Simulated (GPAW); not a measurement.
## Optical spectrum of CsI, level by level

Settings are changed, step by step, from a base run on CsI.

Main program and level: GPAW 26.7.0; DFT, PBE, plane-wave PAW (GPAW data sets), scalar-relativistic, RPA, optical limit.

Most raw output is cut from this account.

## Step 1: The starting structure

Symmetry: Pm-3m, No. 221, cubic system. The conventional cell has a = 4.567 Å, b = 4.567 Å, c = 4.567 Å, α = 90.00°, β = 90.00°, γ = 90.00°. Cs has 8 I at 3.95 Å nearest. I has 8 Cs at 3.95 Å nearest. Farther neighbours and most contacts between anions are not listed.

As a file:

```cif
data_structure
_symmetry_space_group_name_H-M 'P 1'
_symmetry_Int_Tables_number 1
_cell_length_a 4.5667
_cell_length_b 4.5667
_cell_length_c 4.5667
_cell_angle_alpha 90.000
_cell_angle_beta 90.000
_cell_angle_gamma 90.000
_cell_volume 95.24
loop_
_atom_site_label
_atom_site_type_symbol
_atom_site_fract_x
_atom_site_fract_y
_atom_site_fract_z
_atom_site_occupancy
Cs1 Cs 0.00000 0.00000 0.00000 1
I2 I 0.50000 0.50000 0.50000 1
```

## Step 2: Ground state

The self-consistent density comes first; it also tells whether there is a gap, which decides the occupations and the need for a Drude term.

This step: DFT, PBE, plane-wave PAW (GPAW data sets), scalar-relativistic, ground state (GPAW 26.7.0).

Contents of gs.py:

```python
from ase import Atoms
from ase.dft.bandgap import bandgap
from gpaw import GPAW, PW, FermiDirac

atoms = Atoms(['Cs', 'I'],
              cell=[[4.566700000000, 0.000000000000, 0.000000000000],
                    [0.000000000000, 4.566700000000, 0.000000000000],
                    [0.000000000000, 0.000000000000, 4.566700000000]],
              scaled_positions=[[0.000000000000, 0.000000000000, 0.000000000000],
                                [0.500000000000, 0.500000000000, 0.500000000000]],
              pbc=[True, True, True])
atoms.calc = GPAW(mode=PW(500), xc='PBE', kpts={'size': (5, 5, 5), 'gamma': True},
                  occupations=FermiDirac(0.05), maxiter=150, txt='gs.txt')
print('energy (eV)', atoms.get_potential_energy())
print('Fermi level (eV)', atoms.calc.get_fermi_level())
print('valence electrons', atoms.calc.get_number_of_electrons())
print('gap (eV)', bandgap(atoms.calc, output=None)[0])
print('direct gap (eV)', bandgap(atoms.calc, direct=True, output=None)[0])
atoms.calc.write('gs.gpw')
```

The run is started by

```console
$ OMP_NUM_THREADS=1 python gs.py
```

It took 4.6 s on 1 thread of Arm Neoverse V1, shared host; peak memory 0.14 GiB.

Read-outs, printed or worked out from the files:

```
energy                 : -5.394 eV
Fermi energy           : 4.261 eV
gap on the k-mesh      : 3.938 eV
direct gap on the mesh : 3.981 eV
electrons              : 16
```

There is a gap, 3.94 eV on this mesh (points off the mesh can give less), so no carriers' term is needed.

## Step 3: Bands for the response

At the fixed density, many empty bands are solved on the mesh of the response, since the spectrum sums over them.

This step: DFT, PBE, plane-wave PAW (GPAW data sets), scalar-relativistic, bands at fixed density (GPAW 26.7.0).

Contents of nscf.py:

```python
from ase.dft.bandgap import bandgap
from gpaw import GPAW, FermiDirac

calc = GPAW('gs.gpw').fixed_density(kpts={'size': (8, 8, 8), 'gamma': True}, nbands=59, convergence={'bands': 53},
                                    occupations=FermiDirac(0.001), txt='nscf.txt')
print('gap (eV)', bandgap(calc, output=None)[0])
print('direct gap (eV)', bandgap(calc, direct=True, output=None)[0])
print('top band over the Fermi level (eV)', min(calc.get_eigenvalues(kpt=k)[52] for k in range(len(calc.get_ibz_k_points()))) - calc.get_fermi_level())
calc.write('full.gpw', mode='all')
```

The run is started by

```console
$ OMP_NUM_THREADS=1 python nscf.py
```

The job ended after 2 min (1 thread; peak memory 0.24 GiB).

Numbers from this step:

```
gap on the k-mesh : 3.893 eV
```

## Step 4: Dielectric function, RPA

Transitions between filled and empty bands, summed over the zone, give the optical response, so mesh, band count and broadening shape it.

The induced potential is part of this response.

This step: DFT, PBE, plane-wave PAW (GPAW data sets), scalar-relativistic, RPA, optical limit (GPAW 26.7.0).

Contents of df.py:

```python
from gpaw.response.df import DielectricFunction

df = DielectricFunction('full.gpw', frequencies={'type': 'nonlinear', 'domega0': 0.03, 'omega2': 8},
                        ecut=60,
                        eta=0.1,
                        nbands=53,
                        txt='df.txt')
for direction in ['x']:
    df.get_dielectric_function(xc='RPA', direction=direction, filename=f'df_{direction}.csv')
```

The run is started by

```console
$ OMP_NUM_THREADS=1 python df.py
```

It took 14 s on 1 thread; peak memory 0.4 GiB.

This step gave:

| Property | Result |
| --- | --- |
| electronic dielectric constant ε∞, mean over x, y and z (by symmetry where fewer were run) | 3.048 |
| main peak of Im epsilon, first axis | 5.998 eV |

The Im ε, E ∥ x has structure finer than the step of the table below, so its rows give means over 0.5 eV, whole bins alone (the curve runs from 0 to 21.9 eV). Peaks (eV: height): 6.02: 5.11, 7.61: 4.57, 11.63: 1.94, 15.83: 1.65.

Values under the direct gap are tails of Lorentzian lines. Im ε, E ∥ x against photon energy; means over each step:

photon energy (eV), Im ε, E ∥ x and a bar:
```
      0.5       0.00 
      1.0       0.01 
      1.5       0.01 
      2.0       0.02 
      2.5       0.03 
      3.0       0.04 
      3.5       0.08 #
      4.0       0.27 ##
      4.5       0.86 ######
      5.0       1.69 ############
      5.5       3.29 #######################
      6.0       4.26 ##############################
      6.5       3.53 #########################
      7.0       2.77 ###################
      7.5       3.71 ##########################
      8.0       3.53 #########################
      8.5       1.94 ##############
      9.0       1.39 ##########
      9.5       1.00 #######
     10.0       0.93 #######
     10.5       1.23 #########
     11.0       1.43 ##########
     11.5       1.83 #############
     12.0       1.72 ############
     12.5       1.83 #############
     13.0       1.36 ##########
     13.5       1.45 ##########
     14.0       1.18 ########
     14.5       1.30 #########
     15.0       1.20 ########
     15.5       1.21 ########
     16.0       1.26 #########
     16.5       0.68 #####
     17.0       0.69 #####
     17.5       0.78 #####
     18.0       0.75 #####
     18.5       0.97 #######
     19.0       0.89 ######
     19.5       0.74 #####
     20.0       0.58 ####
     20.5       0.46 ###
     21.0       0.40 ###
     21.5       0.39 ###
```

## Step 5: ALDA kernel

The adiabatic LDA kernel adds short-range exchange and correlation to the response; in crystals it binds no excitons.

This step: DFT, PBE, plane-wave PAW (GPAW data sets), scalar-relativistic, linear-response TDDFT with the ALDA kernel, optical limit (GPAW 26.7.0).

df.py: that of step 4 with these lines changed.

```diff
@@ -8,2 +8,2 @@
 for direction in ['x']:
-    df.get_dielectric_function(xc='RPA', direction=direction, filename=f'df_{direction}.csv')
+    df.get_dielectric_function(xc='ALDA', direction=direction, filename=f'df_{direction}.csv')
```

The run is started by

```console
$ OMP_NUM_THREADS=1 python df.py
```

It took 17 s on 1 thread; peak memory 1.2 GiB.

This step gave:

```
electronic dielectric constant ε∞, mean over x, y and z (by symmetry where fewer were run) : 3.294
main peak of Im epsilon, first axis                                                        : 5.956 eV
```

The Im ε has structure finer than the step of the table below, so its rows give means over 1 eV, whole bins alone (the curve runs from 0 to 21.9 eV). Peaks (eV: height): base run 6.0: 5.11, 7.6: 4.57, 11.6: 1.94, 15.8: 1.65; ALDA kernel 6.0: 6.19, 7.6: 4.87, 11.6: 2.27.

The runs together. Im ε against photon energy; means over each step:

```
photon energy (eV)  base run  ALDA kernel
                 1   0.00823      0.00994
                 2    0.0199       0.0243
                 3    0.0457       0.0569
                 4     0.348        0.451
                 5      1.78         2.50
                 6      3.96         4.85
                 7      3.04         3.30
                 8      3.40         3.28
                 9      1.36         1.32
                10     0.995         1.08
                11      1.49         1.70
                12      1.80         2.10
                13      1.49         1.52
                14      1.27         1.39
                15      1.20         1.29
                16      1.15         1.08
                17     0.700        0.756
                18     0.791        0.901
                19     0.914        0.802
                20     0.577        0.503
                21     0.404        0.377
```

ε∞ goes from 3.05 to 3.29 and the main peak goes from 6.00 to 5.96 eV, at about the same cost with the bands' step included (this step alone took 17 s, against 14 s).

## Step 6: Outcome

| Item | Value |
| --- | --- |
| electronic dielectric constant ε∞, mean over x, y and z (by symmetry where fewer were run) (RPA) | 3.05 |
| main peak of Im epsilon, first axis | 6.00 eV |

**Reading.** ε∞ moves in “ALDA kernel” (+8 %). On the mesh the gap is 3.89 eV and the least direct gap 3.98 eV, so on this mesh the band edges lie at different points. In the base spectrum excitons and phonon-assisted transitions are missing; PBE gaps are as a rule too small, which pulls the onset down and ε∞ up. Spin-orbit coupling is left out although heavy atoms are present. The sum runs over mesh points, so small or evenly spaced maxima can still be ripples of the mesh.

[Machine, clock and banner lines and Python warnings are left out of the logs.]

[Logs are printed without paths, hosts, clocks, repeated set-up lines and the standing remarks that a program may print on its own settings, such as how far it seeks lower states.]

[Hosts, paths, dates, database ids (printed as entryN), source tags and the programs' standing remarks are cut or masked in the printed files.]
